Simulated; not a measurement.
## GdP: parallel and opposed starts

Does GdP prefer parallel or opposed moments?

Main program and level: unnamed code; PBEsol with U = 6 eV on Gd f; plane-wave spin-polarised DFT, collinear, default PAW files, self-consistent single point.

In doubt: couplings from runs with rigid moments are approximate, which bears on exchange couplings and what follows from them.

**1. Set-up**

The structure is cubic, space group Fm-3m (No. 225). The conventional cell has a = 5.740 Å, b = 5.740 Å, c = 5.740 Å, α = 90.00°, β = 90.00°, γ = 90.00°. Nearest to Gd lie 6 P at 2.87 Å. Nearest to P lie 6 Gd at 2.87 Å. Farther neighbours are not listed.

**2. Order 1, typed as ferro +**

A self-consistent run from these starting moments shows which magnetic state they lead to.

All moments start parallel, the simplest order.

input.yaml

```yaml
crystal:
  lattice:
    - [0.0, 2.8699375197, 2.8699375197]
    - [2.8699375197, 0.0, 2.8699375197]
    - [2.8699375197, 2.8699375197, 0.0]
  atoms:
    - { symbol: Gd, position: [0.0, 0.0, 0.0], spin: 7.0 }
    - { symbol: P, position: [0.5, 0.5, 0.5] }
magnetization:
  spin_polarized: true
kpoints:
  mp_grid: { grid: [14, 14, 14] }
hamiltonian:
  xc: pbesol
  hubbard: { sites: [{ species: Gd, l: f, u_eff: 6.0 }] }
scf:
  occupations: { method: fermi_dirac, width: 0.1 }
checkpoint:
  write: ground.run
  compress: false
  write_wavefunctions: false
  write_every: 100000
```

Launch:

```
$ dft run input.yaml --threads 4 --pin off --max-ram 8192MiB --backend cpu --events-out ev --progress --plain --runs-dir out
```

Numbers of over 12 decimals in the logs are rounded to 6 here.

Log:

```text
Gd: projections on atomic orbitals take those of the free atom [Kr 4d10] 4f7 5s2 5p6 5d1 6s2, of charge +0.00 (hamiltonian.pseudopotentials.projection_atoms); the dataset's partial waves leave at most 2.5e-4 of an orbital's norm unspanned inside its sphere
P: projections on atomic orbitals take those of the free atom [Ne] 3s2 3p3, of charge +0.00 (hamiltonian.pseudopotentials.projection_atoms); the dataset's partial waves leave at most 1.0e-7 of an orbital's norm unspanned inside its sphere
Engine: dft, aarch64-unknown-linux-gnu
Pseudopotentials: kind: paw
Pseudopotential: Gd, paw, valence charge 18, recommended cutoff 420 eV (normal), Gd.paw
Pseudopotential: P, paw, valence charge 5, recommended cutoff 420 eV (normal), P.paw
Functional definition: PBEsol
  exchange = pbesol_x
  correlation = pbesol_c
Crystal: 2 atoms, lattice volume = 47.277 Å³
Basis set: ecut = 420 eV, 941 PW (Γ)
Bands: 19, of which v1, the nominal top of the filled ones, is band 12 counted from 1 (11 counted from 0)
Symmetry: 48 space group operations
Space group: Fm-3m (ITA 225), of the structure as read, at distance tolerance 3.6e-5 Å
Magnetic group: BNS 225.116 (UNI 1618), of the structure as read, at distance tolerance 3.6e-5 Å
k-points: 104 of 2744
Non-local potential: Gd, projectors of the file, l = 0: 3, l = 1: 2, l = 2: 2, l = 3: 3
Non-local potential: P, projectors of the file, l = 0: 2, l = 1: 2, l = 2: 2
PAW form: soft (Blöchl's): semilocal exchange-correlation on the pseudo side does not see the compensation charge
PAW frozen core: Gd, regenerated for the run's functional, and the local potential with it (the file was generated under x = pbe(κ = 0.804, μ = 0.219515), c = pbe(β = 0.066725))
PAW frozen core: P, regenerated for the run's functional, and the local potential with it (the file was generated under x = pbe(κ = 0.804, μ = 0.219515), c = pbe(β = 0.066725))
PAW one-centre angular grid: Gd, 590 points (default); XC on 64 Gauss nodes
PAW one-centre angular grid: P, 110 points (default); XC on 64 Gauss nodes
Initial density: superposition of atomic densities (chi_scale 0.1, normalization cell, long waves kept (reshape's long-wave potential 0.00 eV rms))
Starting moments: Σ|m| = 7 μB on 1 of 2 sites
Initial wavefunctions: pseudopotential atomic-orbital guess
Functional: x = pbesol(κ = 0.804, μ = 0.123457), c = pbesol(β = 0.046)
iter 1 solved again at ethr=2.63e-3 eV; its pass at ethr=3.10e-3 eV (dr2=6.06e-1 eV) is discarded
SCF iter   1: F=—  HF=-9970.067949 eV  |F-HF|=—  |Δ(HF+E_count)|=         —  Δρ=4.39e-2 (↑1.85e-2 ↓4.39e-2)  dr2=6.05e-1  dr2_m=3.42e-1  M=7.002 μB ∫|m|=7.139 μB  β_m=0.30  ethr=2.63e-3  ⟨swp⟩=1.0  Hψ=24933  notcnv=0
Mixer restart at iter 1: flushing history
preconditioner: auto → Kerker (q_TF=auto, 2.420 Å⁻¹)  [metal: Δε(μ)=0.092 eV  Ē_g=13.133 eV  σ=0.100 eV  W_gap=0.22  n_scr=14 (ndim 8)  ℏωp=24.7 eV  f_vac=0.000  D(μ)=0.15/eV (n_scr^D=0)]
spin=Collinear: Kerker preconditioning applied to the charge; magnetization (m = ρ↑ − ρ↓) channel mixes plain (no charge-response kernel on spin).
SCF iter   2: F=—  HF=-9970.486424 eV  |F-HF|=—  |Δ(HF+E_count)|=   4.18e-1  Δρ=3.42e-2 (↑1.51e-2 ↓3.42e-2)  dr2=3.50e-1  dr2_m=2.13e-1  M=7.003 μB ∫|m|=7.168 μB  β_m=0.56  ethr=2.63e-3  ⟨swp⟩=2.8  Hψ=6429  notcnv=0
SCF iter   3: F=—  HF=-9971.100181 eV  |F-HF|=—  |Δ(HF+E_count)|=   6.14e-1  Δρ=3.85e-3 (↑3.85e-3 ↓3.01e-3)  dr2=1.97e-2  dr2_m=1.27e-4  M=7.003 μB ∫|m|=7.215 μB  β_m=0.55  ethr=1.52e-3  ⟨swp⟩=3.1  Hψ=8496  notcnv=0
SCF iter   4: F=—  HF=-9971.091493 eV  |F-HF|=—  |Δ(HF+E_count)|=         —  Δρ=1.48e-3 (↑1.48e-3 ↓1.21e-3)  dr2=1.96e-3  dr2_m=2.38e-4  M=7.004 μB ∫|m|=7.218 μB  β_m=0.55  ethr=8.58e-5  ⟨swp⟩=2.3  Hψ=8808  notcnv=0  defer=7
Mixer restart at iter 4: flushing history
SCF iter   5: F=—  HF=-9971.092436 eV  |F-HF|=—  |Δ(HF+E_count)|=   9.43e-4  Δρ=8.03e-4 (↑8.03e-4 ↓7.01e-4)  dr2=6.97e-4  dr2_m=6.54e-5  M=7.004 μB ∫|m|=7.218 μB  β_m=0.78  ethr=8.52e-6  ⟨swp⟩=2.1  Hψ=7107  notcnv=0  defer=11
SCF iter   6: F=—  HF=-9971.093298 eV  |F-HF|=—  |Δ(HF+E_count)|=   8.63e-4  Δρ=4.92e-4 (↑4.92e-4 ↓2.41e-4)  dr2=1.63e-4  dr2_m=8.29e-6  M=7.004 μB ∫|m|=7.218 μB  β_m=0.69  ethr=3.03e-6  ⟨swp⟩=2.0  Hψ=6563  notcnv=0  defer=12
SCF iter   7: F=—  HF=-9971.093234 eV  |F-HF|=—  |Δ(HF+E_count)|=   6.42e-5  Δρ=1.08e-4 (↑1.06e-4 ↓1.08e-4)  dr2=1.41e-5  dr2_m=2.90e-8  M=7.004 μB ∫|m|=7.217 μB  β_m=0.82  ethr=7.07e-7  ⟨swp⟩=2.0  Hψ=6948  notcnv=0  defer=14
SCF iter   8: F=—  HF=-9971.093230 eV  |F-HF|=—  |Δ(HF+E_count)|=   3.78e-6  Δρ=2.23e-5 (↑2.05e-5 ↓2.23e-5)  dr2=1.07e-6  dr2_m=1.02e-9  M=7.004 μB ∫|m|=7.217 μB  β_m=0.90  ethr=6.15e-8  ⟨swp⟩=2.1  Hψ=5707  notcnv=0  defer=13
SCF iter   9: F=—  HF=-9971.093231 eV  |F-HF|=—  |Δ(HF+E_count)|=   1.58e-7  Δρ=8.72e-6 (↑8.36e-6 ↓8.72e-6)  dr2=1.56e-7  dr2_m=1.89e-10  M=7.004 μB ∫|m|=7.217 μB  β_m=0.95  ethr=4.66e-9  ⟨swp⟩=2.5  Hψ=5986  notcnv=0  defer=13
SCF iter  10: F=-9971.093231 eV  HF=-9971.093231 eV  |F-HF|=3.96e-9  |Δ(HF+E_count)|=   5.82e-8  Δρ=2.48e-6 (↑2.48e-6 ↓2.29e-6)  dr2=1.44e-8  dr2_m=7.46e-11  M=7.004 μB ∫|m|=7.217 μB  ethr=4.35e-10  ⟨swp⟩=1.2  Hψ=9836  notcnv=0
SCF 1 converged in 10 iterations: F = -9971.093231 eV  dr2 = 1.44e-8
  greatest PAW one-centre occupation: 0.998 electrons in one spin orbital (limit 2), on the Gd atom at site 0 (counted from 0), in its partial waves of l = 0
SCF converged after 10 iterations
Magnetization: 7.0039 μB (15.0019 up, 7.9981 down)
Absolute magnetization: 7.2174 μB (∫|ρ↑−ρ↓|, with the PAW one-centre terms)
Spin contamination: 0.0275 ħ² per cell (⟨S²⟩ above its minimum at these occupations)
Per-site moments (μB) at R_I (Å): [(7.009270, 1.183849), (-0.099768, 1.183849)]
Free energy (F): -9971.093231 eV
Harris-Foulkes:  -9971.093231 eV  (|F-HF|=3.96e-9)
Internal energy: -9971.085165 eV  (E = F + TS)
E sigma→0 (E₀):  -9971.089198 eV
Entropy (-TS):   -0.008065 eV (-4.033 meV/atom)
Fermi energy:    10.879490 eV
--- Per-component energies (eV) ---
  E_band       = -44.434908
  E_kinetic    = 474.925195
  E_local      = -2250.137219  (includes V_loc(G=0)·N_el)
  E_nonlocal   = 322.077442
  E_hartree    = 927.756136
  E_xc         = -294.271575
  E_vxc        = -315.148477  (∫ρ·V_xc dr)
  E_hubbard    = 0.092197  (on-site DFT+U / exact-exchange correction)
  E_vhub       = -20.879065  (the Hubbard potential's part of the band-sum identity)
  E_paw        = -6899.081582  (= ΣΔE_a)
  E_vpaw       = -110.781265  (= ΣTr[D̂ρ^β])
  E_aug_tail   = 0.000003  (compensation charges beyond the density's cutoff)
  E_ewald      = -2253.153029
  E_core_change = 0.707267  (= ΣΔE_core)
  E_smearing   = -0.008065  (= −TS)
  E_closure    = 0.000000  (closes the sum)
  Σ components = -9971.093231   (vs F -9971.093231, Δ=0.00e0)
Occupation matrices written to <dir>
```

Run time: 4.5 s. Hardware: 4 threads of Arm Neoverse V1, shared host; peak memory 0.53 GiB.

Site moment by atom:

```csv
atom,site moment (μB)
Gd1,7.01
P2,-0.10
```

The run ends ferromagnetic, with moments up to 7.01 μB.

**3. Start 2: antiferro q=(0,1/2,1/2) +−**

Wavevectors q are in fractions of the reciprocal vectors of the first cell as typed.

Opposed moments come next; the k mesh has the same density, so that energies compare.

This order needs a doubled cell of 4 atoms.

input.yaml, the sections that differ from step 2:

```yaml
crystal:
  lattice:
    - [0.0, 2.8699375197, 2.8699375197]
    - [5.7398750394, 0.0, 5.7398750394]
    - [5.7398750394, 2.8699375197, 2.8699375197]
  atoms:
    - { symbol: Gd, position: [0.0, 0.0, 0.0], spin: 7.0 }
    - { symbol: Gd, position: [0.0, 0.5, 0.0], spin: -7.0 }
    - { symbol: P, position: [0.5, 0.0, 0.5] }
    - { symbol: P, position: [0.5, 0.5, 0.5] }
kpoints:
  mp_grid: { grid: [14, 7, 14] }
# magnetization, hamiltonian, scf, checkpoint: as in step 2
```

Log:

```text
basis.fft_grid_basis auto: the FFT boxes are laid along the combinations [[1, 0, 0], [0, 1, -1], [-1, 0, 1]] of the cell's own vectors, 4.059, 4.059 and 5.740 Å long. The dense box has 30×30×40 points. Along the cell's own vectors, as sized, it would have 30×60×48, 2.40 times as many. basis.fft_grid_basis: typed keeps the cell's own vectors: state it where this run's energies or levels are differenced outside the engine with another run's, or held beside a run that keeps those vectors.
[...]
Crystal: 4 atoms, lattice volume = 94.553 Å³
Basis set: ecut = 420 eV, 1875 PW (Γ), FFT grids on a1, a2−a3, −a1+a3
Bands: 36, of which v1, the nominal top of the filled ones, is band 23 counted from 1 (22 counted from 0)
Symmetry: 16 space group operations
[...]
k-points: 144 of 1372
[...]
Starting moments: Σ|m| = 14 μB on 2 of 4 sites
Starting magnetic order: antiferromagnet; a translation exchanges its spin sublattices: spin-degenerate at every k-point
[...]
SCF iter   9: F=-19942.186612 eV  HF=-19942.186612 eV  |F-HF|=2.04e-9  |Δ(HF+E_count)|=   3.27e-8  Δρ=1.79e-6 (↑1.79e-6 ↓1.79e-6)  dr2=1.60e-8  dr2_m=1.96e-10  M=0.000 μB ∫|m|=14.345 μB  ethr=2.17e-10  ⟨swp⟩=1.8  Hψ=13582  notcnv=0
SCF 1 converged in 9 iterations: F = -19942.186612 eV  dr2 = 1.60e-8
[...]
SCF converged after 9 iterations
Magnetization: 0.0000 μB (23.0000 up, 23.0000 down)
Absolute magnetization: 14.3446 μB (∫|ρ↑−ρ↓|, with the PAW one-centre terms)
[...]
Per-site moments (μB) at R_I (Å): [(7.015425, 1.183849), (-7.015425, 1.183849), (0.039778, 1.183849), (-0.039778, 1.183849)]
Free energy (F): -19942.186612 eV
[...]
Internal energy: -19942.170036 eV  (E = F + TS)
E sigma→0 (E₀):  -19942.178324 eV
Entropy (-TS):   -0.016576 eV (-4.144 meV/atom)
Fermi energy:    10.879317 eV
[...]
Occupation matrices written to <dir>
```

The job ended after 15 s (4 threads; peak memory 1.1 GiB; 57 s of CPU time).

Site moment by atom:

```csv
atom,site moment (μB)
Gd1,7.02
Gd2,-7.02
P3,0.04
P4,-0.04
```

The run ends antiferromagnetic, with moments up to 7.02 μB.

**4. Order 3, typed as antiferro q=(0,0,1/2) +−**

A self-consistent run from these starting moments shows which magnetic state they lead to.

This order needs a doubled cell of 4 atoms.

This run holds the same structure in another cell (b 8.117 → 4.059 Å, c 7.030 → 8.117 Å, α 30.0 → 60.0°, β 54.7 → 60.0°).

input.yaml, the sections that differ from step 3:

```yaml
crystal:
  lattice:
    - [0.0, 2.8699375197, 2.8699375197]
    - [2.8699375197, 0.0, 2.8699375197]
    - [5.7398750394, 5.7398750394, 0.0]
  atoms:
    - { symbol: Gd, position: [0.0, 0.0, 0.0], spin: 7.0 }
    - { symbol: Gd, position: [0.0, 0.0, 0.5], spin: -7.0 }
    - { symbol: P, position: [0.5, 0.5, 0.25] }
    - { symbol: P, position: [0.5, 0.5, 0.75] }
kpoints:
  mp_grid: { grid: [14, 14, 7] }
# magnetization, hamiltonian, scf, checkpoint: as in step 3
```

Log:

```text
[...]
Crystal: 4 atoms, lattice volume = 94.553 Å³
Basis set: ecut = 420 eV, 1853 PW (Γ)
Bands: 36, of which v1, the nominal top of the filled ones, is band 23 counted from 1 (22 counted from 0)
Symmetry: 12 space group operations
[...]
k-points: 144 of 1372
[...]
Starting moments: Σ|m| = 14 μB on 2 of 4 sites
[...]
Per-site moments (μB) at R_I (Å): [(7.026342, 1.183849), (-7.026342, 1.183849), (2.5124108180416975e-17, 1.183849), (-4.7237590087333275e-17, 1.183849)]
Free energy (F): -19942.193427 eV
[...]
Internal energy: -19942.176461 eV  (E = F + TS)
E sigma→0 (E₀):  -19942.184944 eV
Entropy (-TS):   -0.016966 eV (-4.241 meV/atom)
Fermi energy:    10.882423 eV
[...]
Occupation matrices written to <dir>
[key lines of the parts left out:]
SCF converged after 9 iterations
Magnetization: 0.0000 μB (23.0000 up, 23.0000 down)
```

It took 14 s on 4 threads; peak memory 1.1 GiB; 52 s of CPU time.

Site moment by atom:

```csv
atom,site moment (μB)
Gd1,7.03
Gd2,-7.03
P3,0.00
P4,0.00
```

The run ends antiferromagnetic, with moments up to 7.03 μB, 1.74 meV an atom below the first run in free energy.

**5. Energies of the orders**

Lowest of the starts tried; no proof of the ground state. Ranking, by row:

```csv
typed order,final state,order kept,energy over the lowest (meV an atom),energy (meV a magnetic atom),largest moment (μB),net moment (μB a cell),atoms
"antiferro q=(0,0,1/2) +-",antiferromagnetic,yes,0,0,7.026,0,4
"antiferro q=(0,1/2,1/2) +-",antiferromagnetic,yes,1.704,3.407,7.015,0,4
ferro +,ferromagnetic,yes,1.741,3.483,7.009,7.004,2
```

**6. Do the couplings give these energies?**

Couplings from a run on the lowest state (rigid moments), the nearest shells, then any above a tenth of the largest J:

```csv
pair,distance (Å),mean J (meV),range within the shell (meV)
Gd–Gd,4.06,0.00284,0.031
Gd–Gd,5.74,-0.350,0
Gd–Gd,7.03,-0.0217,0
Gd–Gd,8.12,0.0160,0
Gd–Gd,9.08,-0.0131,0
Gd–Gd,9.94,0.00169,0
```

With E = −Σ J e·e over ordered pairs, summed pair by pair out to 10.74 Å, the orders cost (meV a magnetic atom):

```csv
typed order,self-consistent,from the couplings
"antiferro q=(0,0,1/2) +-",0.0,0.0
"antiferro q=(0,1/2,1/2) +-",3.4,4.0
ferro +,3.5,5.3
```

**7. Summary of results**

* lowest state found: antiferromagnetic (typed antiferro q=(0,0,1/2) +−)
* largest site moment in that state: 7.03 μB
* net moment a cell in that state: 0 μB
* next state: antiferromagnetic, 3.41 meV a magnetic atom higher

In words: Of the runs that finished, the antiferromagnetic state from the start «antiferro q=(0,0,1/2) +−» lies lowest, with moments up to 7.03 μB, 3.4 meV a magnetic atom below the next, another antiferromagnetic state. The moments on Gd change by no more than 1 % between the orders, so they keep their size. The couplings rank the orders as the self-consistent runs do; the largest miss is 1.84 meV, on an order at 3.48 meV.

What this leaves open: Only free energies at a smearing of 0.1 eV are compared; with states at the Fermi level the differences shift at zero width. Only 3 distinct collinear end states were compared; further patterns, canted and longer-period orders are not in the ranking. The cell is a computed entry of a database, at its computed volume; whether it is the phase that this substance takes at low temperature was not checked, so the results belong to this structure alone. The 4f shell is half filled, so it carries no orbital moment to first order.

[Logs and program files are shortened in this print: banners, set-up blocks, solver, clock and traceback lines can be left out without a mark of their own.]

[Logs are printed without paths, hosts, clocks, repeated set-up lines and the standing remarks that a program may print on its own settings, such as how far it seeks lower states.]

[Hosts, paths, dates, database ids (printed as entryN), source tags and the programs' standing remarks are cut or masked in the printed files.]

[Where a cell is said to come from a database of computed structures, the database is the Materials Project.]
